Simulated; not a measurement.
# Grüneisen parameters and expansion of TlCl (Pm-3m), part 2 of 4

Wanted: mode Grüneisen parameters of TlCl and a free-energy fit over volumes.

DFT PBE, scalar-relativistic, plane waves, PAW.

So far. Step 2 (A first coarse run): The start is under 1.3 GPa at this level and looks like an insulator or semiconductor on this mesh. Step 4 (Relaxing to small residual forces and stress): The residual pressure is 2.7e-4 GPa, small enough for phonons.

The database entry behind the starting cell differs from later determinations by our own check (0.1 to 0.3 % short, probably kX units), so it need not match the best structure at ambient conditions.

## Step 5: Lattice dynamics at this volume, V/V0 1

Phonons at this volume give one point of F(V, T); meshes stay fixed along the series.

The input, input.yaml:

```yaml
crystal:
  lattice:
    - [3.8998365726, 0.0, 0.0]
    - [0.0, 3.8998365726, 0.0]
    - [0.0, 0.0, 3.8998365726]
  atoms:
    - { symbol: Tl, position: [0.0, 0.0, 0.0] }
    - { symbol: Cl, position: [0.5, 0.5, 0.5] }
kpoints:
  mp_grid: { grid: [8, 8, 8] }
hamiltonian:
  xc: pbe
scf:
  occupations: { method: fixed }
output:
  eigenvalues: true
phonons:
  method: dfpt
  dielectric: true
  rigid_motions: translations
  qmesh: [4, 4, 4]
  temperatures: { t_max: 1000, t_step: 50 }
  qpath:
    path:
      - [[0.0, 0.0, 0.0], [0.0, 0.5, 0.0], [0.5, 0.5, 0.0], [0.0, 0.0, 0.0], [0.5, 0.5, 0.5], [0.0, 0.5, 0.0]]
      - [[0.5, 0.5, 0.5], [0.5, 0.5, 0.0]]
    npoints: 10
```

Run with:

```
dft run input.yaml --threads 2 --pin off --max-ram 5120MiB --backend cpu --events-out ev --progress --plain --runs-dir out
```

Numbers of over 12 decimals in the logs are rounded to 6 here.

What it wrote:

```text
[...]
Crystal: 2 atoms, lattice volume = 59.312 Å³
Basis set: ecut = 420 eV, 1189 PW (Γ), exchange–correlation on 54×54×54 points (8 copies of the dense FFT grid, shifted against one another)
Bands: 14, of which v1, the nominal top of the filled ones, is band 10 counted from 1 (9 counted from 0)
Symmetry: 48 space group operations
k-points: 75 of 512 (irreducible under 8 space group operations, time reversal used)
[...]
SCF iter   1: F=—  HF=-12525.610732 eV  |F-HF|=—  |Δ(HF+E_count)|=         —  Δρ=5.09e-4  dr2=1.88e-4  ethr=1.77e-3  ⟨swp⟩=4.0  Hψ=4711  notcnv=0  defer=95
[...]
SCF iter  11: F=-12525.609849 eV  HF=-12525.609849 eV  |F-HF|=3.82e-11  |Δ(HF+E_count)|=   6.58e-9  Δρ=2.05e-7  dr2=4.84e-11  ethr=1.00e-12  ⟨swp⟩=6.2  Hψ=6875  notcnv=0
SCF 1 converged in 11 iterations: F = -12525.609849 eV  dr2 = 4.84e-11
[...]
DFPT response loops at Γ: preconditioner auto → none (the input reference at scf.mixing.eps_inf says where Resta's filter doesn't serve); β = 0.50; Broyden in place of MSR1
── the response to a field inside a basis, on 8×8×8 k-points: an SCF that follows is theirs, and a resumed run solves both again ──
Bands: 11, of which v1, the nominal top of the filled ones, is band 10 counted from 1 (9 counted from 0)
k-points: 20 of 512
[...]
Eigensolver: Dense (20 Hₖ)
SCF iter   1: F=—  HF=-12525.608614 eV  |F-HF|=—  |Δ(HF+E_count)|=         —  Δρ=6.90e-5  dr2=4.34e-7  ethr=1.00e-1
[...]
SCF iter   2: F=-12525.608615 eV  HF=-12525.608614 eV  |F-HF|=1.79e-7  |Δ(HF+E_count)|=   4.65e-7  Δρ=3.38e-5  dr2=9.94e-8  ethr=2.17e-9
SCF 1 converged in 2 iterations: F = -12525.608615 eV  dr2 = 9.94e-8
[...]
WARN: field response: ε∞ stands inside a basis, on 8×8×8 points; the force constants stand on the 8×8×8 k-mesh, whose period is 13.47 times the interband length at k = (0.0000, 0.0000, -0.5000), direct gap 2.198 eV, under 14: take them and everything formed from them as unconverged, and compare with a denser kpoints.mp_grid
NSCF: frozen V_eff on 35 k-points
[...]
DFPT response loops at q = (0, 0, 0.25) (fractional): preconditioner auto → Resta (q_TF=auto, 2.276 Å⁻¹)  ε∞=5.2 (no band partly filled); β = 1.00, the filter's whole step (`scf.mixing.beta` (0.50) is not read by the response loops at its default; to damp them type it under 1.00, their step now; it binds the ground state too); Broyden in place of MSR1
[...]
SCF converged after 11 iterations
Free energy (F): -12525.609849 eV
[...]
Internal energy: -12525.609849 eV  (E = F + TS)
E sigma→0 (E₀):  -12525.609849 eV
Fermi energy:    4.534566 eV
[...]
--- Band table (eV; the first three rows and the last of 75) ---
  k-point 0: bands = [... 6 lower, 0.1004, 3.2334, 3.2334, 3.2334, 12.1615, 12.1615, 12.1615, 12.4510]
  k-point 1: bands = [... 6 lower, -0.0085, 3.2865, 3.2865, 3.3341, 10.7051, 12.0033, 12.0033, 12.5485]
  k-point 2: bands = [... 6 lower, -0.2651, 3.4190, 3.4190, 3.6524, 8.9468, 11.6176, 11.6176, 12.8274]
  k-point 74: bands = [... 6 lower, 2.3263, 2.7621, 2.7621, 2.7621, 7.2523, 7.2523, 7.2523, 17.0990]
--- Phonons (Γ-DFPT): 2 representative perturbations + reference, on 75 of 512 k-points (Σ response iterations 6) ---
  k mesh reduced under 8 symmetry operations, with k and −k counted as one. Each operation leaves every solved perturbation unchanged. A smaller set is not considered because the run solves the response to a homogeneous field
  ASR residual: 2.857e-4 → 0.000e0 eV/Å²; symmetrization residual: 7.045e-6 eV/Å²
  ASR residual per site (eV/Å²): 2.72e-5 2.86e-4
  Γ frequencies (cm⁻¹): 0.00 0.00 0.00 18.67 18.67 18.67
  ε∞ (high-frequency dielectric tensor):
        5.050426     0.000000     0.000000
        0.000000     5.050426     0.000000
        0.000000     0.000000     5.050426
  ε⁰ (static dielectric tensor: ions relaxed, cell fixed):
      315.258386    -0.000000     0.000000
       -0.000000   315.258386    -0.000000
        0.000000    -0.000000   315.258386
  ε⁰ − ε∞ (ionic part):
      310.207960    -0.000000     0.000000
       -0.000000   310.207960    -0.000000
        0.000000    -0.000000   310.207960
  softest optical mode at Γ: 18.67 cm⁻¹; the repairs (sum rule, projections) moved no ω² at Γ by more than (1.59 cm⁻¹)²
  Born effective charges Z* (e; rows j = field, columns β = displacement):
    site 0:
         1.98423   -0.00000    0.00000
        -0.00000    1.98423    0.00000
         0.00000   -0.00000    1.98423
    site 1:
        -1.98423    0.00000    0.00000
         0.00000   -1.98423    0.00000
         0.00000    0.00000   -1.98423
  Z* charge neutrality: 1.946e-3 e pre-enforcement
  solved inside a basis spanned on kpoints, on 8×8×8 k-points, its susceptibility summed on 12×12×12: ε∞ is read to err by 1.5e-2, Z* by 1.5e-2 e (field_mesh: kpoints solves on kpoints); Z* is corrected for what the basis lacks
  optical modes at Γ without the LO–TO term, one row a degenerate level:
      ω (cm⁻¹)  modes    IR ((D/Å)²/amu)
         18.67      3             9.0202
  optical modes at Γ + LO–TO along q̂ = [1.0000, 0.0000, 0.0000]:
      ω (cm⁻¹)  modes    IR ((D/Å)²/amu)
         18.67      2             6.0134
        147.50      1             3.0067
  optical modes at Γ + LO–TO along q̂ = [0.0000, 1.0000, 0.0000]:
      ω (cm⁻¹)  modes    IR ((D/Å)²/amu)
         18.67      2             6.0134
        147.50      1             3.0067
  optical modes at Γ + LO–TO along q̂ = [0.0000, 0.0000, 1.0000]:
      ω (cm⁻¹)  modes    IR ((D/Å)²/amu)
         18.67      2             6.0134
        147.50      1             3.0067
--- Phonons (arbitrary-q DFPT): 10 irreducible q on the 4×4×4 mesh ---
  q = [0.0000, 0.0000, 0.0000] (star 1, of the zone-centre solve; hermiticity 3.61e-4, symmetrization 2.33e-11): -0.00 0.00 0.00 18.67 18.67 18.67
  q = [0.0000, 0.0000, 0.2500] (star 6, 4 solved perturbations in 640 linear systems a pass and spin channel, the states on 200 of 512 k-point pairs; hermiticity 5.57e-6, symmetrization 4.68e-12): 0.81 0.81 46.44 49.20 49.20 150.72
[...]
q = [0.0000, 0.2500, -0.5000] (star 12, 6 solved perturbations on 200 of 512 k-point pairs; hermiticity 2.74e-6, symmetrization 1.39e-13): -12.39 28.57 54.65 56.75 75.24 122.77
[...]
sum rule: each row above includes the acoustic sum rule's correction from the zone centre's row sums; it moved no ω² by more than (1.48 cm⁻¹)²
  mesh force constants: q→R imaginary residual 4.42e-21; ASR residual 2.857e-4 → 0.000e0 eV/Å²; symmetrization residual 4.441e-16 eV/Å²
  interpolated dispersion: 63 rows × 6 modes
  density of states and harmonic sums: on the 16×16×16 q-mesh, interpolated from the force constants of a 4×4×4 supercell (with the dipole–dipole term)
  largest difference from the sums on the solved wave vectors: F 6.30e-2 eV, S 8.41e-5 and C_V 2.11e-5 eV/K
  zero-point energy: 0.021600 eV/cell   skipped modes (ω ≤ 0): 62, of them read as no rigid motion or as one in doubt: 59 (3.171e-1 modes/cell left out, lowest -16.37 cm⁻¹)   left out of the sums: 5.30e-2 of the cell's modes: C_V's classical limit lies that fraction below 3 k_B per atom; for a crystal, a wire or a layer, F and S can be off by more, and a phonons.interpolated_qmesh denser along its periods is the remedy for the sampling
```

It took 3.2 min on 2 threads of Arm Neoverse V2, shared host; peak memory 0.87 GiB; 6.4 min of CPU time.

This step gave:

- Γ frequencies: 0, 0, 0, 18.67, 18.67, 18.67 cm⁻¹ (negative: imaginary)
- lowest frequency on the path: -16.37 cm⁻¹
- point group: m-3m
- highest frequency: 152.8 cm⁻¹

LO-TO term included. The phonon branches at the labelled points (cm⁻¹):

```
    point  branch 1  branch 2  branch 3  branch 4  branch 5  branch 6
        Γ         0         0         0        19        19       148
  halfway         1         1        46        49        49       151
        X        -6        -6        65        67        67       153
  halfway       -12        29        55        57        75       123
        M       -16        41        41        44        78        78
  halfway        -9        30        47        53        60       131
        Γ         0         0         0        19        19       148
  halfway        29        29        40        82        82       109
        R        39        39        39       119       119       119
  halfway        27        27        47        66        99       110
        X        -6        -6        65        67        67       153
jump to R        39        39        39       119       119       119
  halfway        26        40        40        94       101       101
        M       -16        41        41        44        78        78
```

The phonon branches as a text plot (rows in cm⁻¹):

```
    149 |*********              ****                    **
    142 |         *           **    *                  *
    135 |          *                 **               *
    128 |                    *         *
    121 |                  **                 ***    *    *
    114 |           *                       **  ***        *
    107 |                 *             *  *     ****      **
    100 |            *                      *       *       **
     93 |                *               ***      *  *       *
     86 |             * *                                     **
     79 |           ******              *          *  *         *
     72 |         **      ***                          **     *
     65 |      ****                    *            *  ***
     58 |    **   **         *                       ***       *
     51 |   **      **   ******      **              *          *
     44 |   *         ****    **       **         ***        ****
     36 |  *         **  ****  **   ***  **********       ***
     29 | **        *        *  *  **   ***        **       **
     22 |**        *          ****   ***             *
     15 |         *             *****                 *       *
      8 |*                       * *                   *
      1 |****    *             ****                     *
     -6 |    *****           **                         **     *
    -13 |         ***********                                   *
         Γ      X      M          Γ            R        X|R     M
```

The phonon density of states has structure finer than the step of the table below, so its rows give means over 5 cm⁻¹, whole bins alone (the curve runs from -17 to 153 cm⁻¹). Peaks (cm⁻¹: height): 39.0: 0.0898, 59.0: 0.0972, 107.0: 0.0449.

Tetrahedra on 16 16 16, mean over bins of 2 cm⁻¹. Table of phonon density of states by wavenumber; means over each step:

```
wavenumber (cm⁻¹)  phonon density of states (1/cm⁻¹/cell)
              -10                                  0.0199
               -5                                  0.0220
                0                                  0.0226
                5                                  0.0285
               10                                  0.0334
               15                                  0.0392
               20                                  0.0443
               25                                  0.0496
               30                                  0.0554
               35                                  0.0643
               40                                  0.0810
               45                                  0.0725
               50                                  0.0630
               55                                  0.0718
               60                                  0.0777
               65                                  0.0422
               70                                  0.0342
               75                                  0.0360
               80                                  0.0364
               85                                  0.0279
               90                                  0.0240
               95                                  0.0222
              100                                  0.0242
              105                                  0.0386
              110                                  0.0331
              115                                  0.0230
              120                                  0.0150
              125                                  0.0141
              130                                  0.0142
              135                                  0.0150
              140                                  0.0159
              145                                  0.0194
              150                                  0.0103
```

The modes has structure finer than the step of the table below, so its rows give means over 5 cm⁻¹, whole bins alone (the curve runs from -26.2 to 167 cm⁻¹). Peaks (cm⁻¹: height): Cl 57.8: 0.0615, 77.2: 0.0413, 105.2: 0.0455, 133.2: 0.0177, 141.7: 0.0196; Tl -8.0: 0.0283, 39.5: 0.0809.

Phonopy on the run's constants, 15x15x15 mesh, Gaussian sigma 2.0 cm⁻¹. The modes by wavenumber; means over each step; values in 1/cm⁻¹/cell:

```
wavenumber (cm⁻¹)       Cl       Tl
              -20        0   8.1e-4
              -15   3.0e-7   0.0115
              -10   9.1e-6   0.0262
               -5   1.3e-5   0.0214
                0   4.9e-5   0.0116
                5   9.8e-5   0.0245
               10   1.5e-4   0.0370
               15   2.5e-4   0.0401
               20   6.2e-4   0.0433
               25  0.00150   0.0480
               30  0.00260   0.0539
               35  0.00459   0.0600
               40  0.00712   0.0753
               45   0.0142   0.0572
               50   0.0259   0.0379
               55   0.0489   0.0241
               60   0.0556   0.0166
               65   0.0403  0.00518
               70   0.0330   4.8e-4
               75   0.0355   1.9e-4
               80   0.0362   1.3e-4
               85   0.0270   7.5e-5
               90   0.0247   5.9e-5
               95   0.0231   2.8e-5
              100   0.0233   4.0e-5
              105   0.0408   1.1e-4
              110   0.0295   1.4e-4
              115   0.0229   1.5e-4
              120   0.0174   2.2e-4
              125   0.0117   2.6e-4
              130   0.0143   3.4e-4
              135   0.0142   4.8e-4
              140   0.0151   7.0e-4
              145   0.0168  0.00111
              150   0.0113   6.8e-4
              155  0.00128   3.9e-5
              160   9.5e-6        0
```

Born charge (rows field, columns displacement) (e), principal values of the symmetric part by kind of site:

```
atom  atoms with these values    low  middle   high   mean
 Tl1                        1   1.98    1.98   1.98   1.98
 Cl2                        1  -1.98   -1.98  -1.98  -1.98
```

In full for Cl2:

```
-1.98  0.00  0.00
 0.00 -1.98  0.00
 0.00  0.00 -1.98
```

ε∞:

```
5.05 0.00 0.00
0.00 5.05 0.00
0.00 0.00 5.05
```

No LO-TO term. Modes at Γ, with each element's share of the kinetic energy:

```
mode  frequency (cm⁻¹)  symmetry  Tl %  Cl %
   1               0.0       T1u    85    15
   2               0.0       T1u    85    15
   3               0.0       T1u    85    15
   4              18.7       T1u    15    85
   5              18.7       T1u    15    85
   6              18.7       T1u    15    85
```

Displacements in mode 6 (18.7 cm⁻¹), the largest set to 1:
```
Tl1  0.00  0.00 -0.17
Cl2  0.00 -0.02  1.00
```

The lowest solved frequency is -16.4 cm⁻¹, so the cell is unstable here and gives no valid free energy.

## Step 6: Single point at a scaled cell, V/V0 1.015

Symmetry fixes every atom, so a single point at the scaled cell gives the energy and pressure of this member.

The cell differs from the one that the last finished run ended in (a 3.900 → 3.919 Å, b 3.900 → 3.919 Å, c 3.900 → 3.919 Å).

input.yaml, the sections that differ from step 5:

```yaml
crystal:
  lattice:
    - [3.919239064, 0.0, 0.0]
    - [0.0, 3.919239064, 0.0]
    - [0.0, 0.0, 3.919239064]
  atoms:
    - { symbol: Tl, position: [0.0, 0.0, 0.0] }
    - { symbol: Cl, position: [0.5, 0.5, 0.5] }
output:
  forces: true
  stress: true
  eigenvalues: true
  write_density: true
  write_potential: true
  elf: true
  volumetric_format: npy
# kpoints, hamiltonian, scf: as in step 5
# phonons: removed
```

What it wrote:

```text
[...]
Crystal: 2 atoms, lattice volume = 60.201 Å³
Basis set: ecut = 420 eV, 1189 PW (Γ), exchange–correlation on 54×54×54 points (8 copies of the dense FFT grid, shifted against one another)
Bands: 14, of which v1, the nominal top of the filled ones, is band 10 counted from 1 (9 counted from 0)
Symmetry: 48 space group operations
[...]
k-points: 35 of 512
[...]
SCF iter   1: F=—  HF=-12525.609874 eV  |F-HF|=—  |Δ(HF+E_count)|=         —  Δρ=5.30e-4  dr2=2.32e-4  ethr=1.77e-3  ⟨swp⟩=4.0  Hψ=2175  notcnv=0  defer=45
[...]
SCF iter  10: F=-12525.608961 eV  HF=-12525.608961 eV  |F-HF|=2.44e-10  |Δ(HF+E_count)|=   3.55e-8  Δρ=5.99e-7  dr2=3.49e-10  ethr=5.00e-10  ⟨swp⟩=7.9  Hψ=2578  notcnv=0
SCF 1 converged in 10 iterations: F = -12525.608961 eV  dr2 = 3.49e-10
[...]
SCF converged after 10 iterations
Free energy (F): -12525.608961 eV
[...]
Internal energy: -12525.608961 eV  (E = F + TS)
E sigma→0 (E₀):  -12525.608961 eV
Fermi energy:    4.344683 eV
[...]
--- Stress (GPa, compression-positive) ---
       -0.316659       0.000000       0.000000
        0.000000      -0.316659       0.000000
        0.000000       0.000000      -0.316659
  P = ⅓ Tr σ = -0.3167 GPa (-3.167 kbar)
--- Band table (eV; the first three rows and the last of 35) ---
  k-point 0: bands = [... 6 lower, -0.0572, 3.1076, 3.1076, 3.1076, 11.9154, 11.9154, 11.9154, 12.2940]
  k-point 1: bands = [... 6 lower, -0.1573, 3.1590, 3.1590, 3.2009, 10.4915, 11.7650, 11.7650, 12.3925]
  k-point 2: bands = [... 6 lower, -0.3954, 3.2873, 3.2873, 3.5019, 8.7487, 11.3972, 11.3972, 12.6745]
  k-point 34: bands = [... 6 lower, 2.1173, 2.6423, 2.6423, 2.6423, 7.1114, 7.1114, 7.1114, 16.8312]
```

Wall time 2.3 s (2 threads); peak memory 0.32 GiB; 4.3 s of CPU time.

This step gave:

```
pressure          : -0.3167 GPa
gap on the k-mesh : 2.231 eV
volume per atom   : 30.10 Å³
```

Electrostatic potential energy in the ac plane at fractional y = 0.000, with atoms of Tl within 0.2 Å of it. With pseudopotentials it is smooth inside the atoms' cores, unlike the true potential.

Ten even steps from '0' (-40 eV) to '9' (10 eV), each cell a mean:
```
00047999987300
00268999998510
23689999998753
77889999999887
88999999999998
99999999999999
99999999999999
99999999999999
99999999999999
78899999999987
45789999998864
01378999998620
00158999987300
10047999987200
```
Columns run along a (3.9 Å; values clipped at the 3rd and 97th percentile), rows up along c (3.9 Å). Atoms in or near the plane, at fractional coordinates: Tl at (0.00, 0.00).

ELF in the ac plane at fractional y = 0.000, with atoms of Tl within 0.2 Å of it. It is the smooth field of the valence electrons, not physical close to the nuclei.

Ten even steps from '_' (0.02) to '@' (0.43), each cell a mean:
```
__..**@@%%++..__::**@@@@==__
--++@@@@##==____..++%%@@%%==
@@@@@@%%++::______--**%%@@@@
@@@@##++::________..--**%%@@
##**==::____________..--++**
::::..__________________..::
____________________________
....______________________..
++++--..______________::==++
%%%%##==::__________::++##%%
@@@@@@##==..______::++%%@@@@
++##@@@@##--____..==##@@@@**
__..##@@%%++..__::**@@@@++..
--__++@@%%++..__::##@@@@--__
```
Columns run along a (3.9 Å), rows up along c (3.9 Å). Atoms in or near the plane, at fractional coordinates: Tl at (0.00, 0.00).

Valence density in the ac plane at fractional y = 0.000, with atoms of Tl within 0.2 Å of it. It is the smooth field of the valence electrons, not physical close to the nuclei.

Values in e/Å³, 14 rows by 14 columns, each cell a mean:
```
6.8 5.1 2.5 1.0 0.3 0.1 0.0 0.0 0.1 0.2 0.5 1.3 3.3 5.6
3.9 3.0 1.6 0.7 0.2 0.1 0.0 0.0 0.0 0.1 0.3 0.9 2.1 3.3
1.5 1.2 0.7 0.3 0.1 0.1 0.0 0.0 0.0 0.1 0.2 0.4 0.9 1.3
0.5 0.4 0.3 0.1 0.1 0.0 0.0 0.0 0.0 0.1 0.1 0.2 0.3 0.5
0.2 0.1 0.1 0.1 0.0 0.0 0.0 0.0 0.0 0.0 0.1 0.1 0.1 0.2
0.1 0.1 0.0 0.0 0.0 0.0 0.0 0.0 0.0 0.0 0.0 0.0 0.0 0.1
0.0 0.0 0.0 0.0 0.0 0.0 0.0 0.0 0.0 0.0 0.0 0.0 0.0 0.0
0.1 0.0 0.0 0.0 0.0 0.0 0.0 0.0 0.0 0.0 0.0 0.0 0.0 0.0
0.1 0.1 0.1 0.1 0.0 0.0 0.0 0.0 0.0 0.0 0.0 0.1 0.1 0.1
0.4 0.3 0.2 0.1 0.1 0.0 0.0 0.0 0.0 0.0 0.1 0.1 0.2 0.3
1.1 0.9 0.5 0.3 0.1 0.1 0.0 0.0 0.0 0.1 0.1 0.3 0.7 1.0
2.9 2.3 1.3 0.5 0.2 0.1 0.0 0.0 0.0 0.1 0.3 0.7 1.6 2.5
6.0 4.6 2.3 0.9 0.3 0.1 0.0 0.0 0.1 0.1 0.4 1.2 3.0 5.1
8.3 6.0 2.9 1.1 0.4 0.1 0.1 0.0 0.1 0.2 0.5 1.5 3.9 6.8
```
Columns run along a (3.9 Å), rows up along c (3.9 Å). Atoms in or near the plane, at fractional coordinates: Tl at (0.00, 0.00).

At this level the gap is 2.23 eV on the k-mesh of the self-consistent run, which can miss the band edges.

(Continued in part 3 of 4.)

[Logs are printed without paths, hosts, clocks, repeated set-up lines and the standing remarks that a program may print on its own settings, such as how far it seeks lower states.]

[Hosts, paths, dates, database ids (printed as entryN), source tags and the programs' standing remarks are cut or masked in the printed files.]

[A step with changed settings may run another functional than the one named; its input shows which.]

[Of the runs on displaced cells, only some may be shown.]
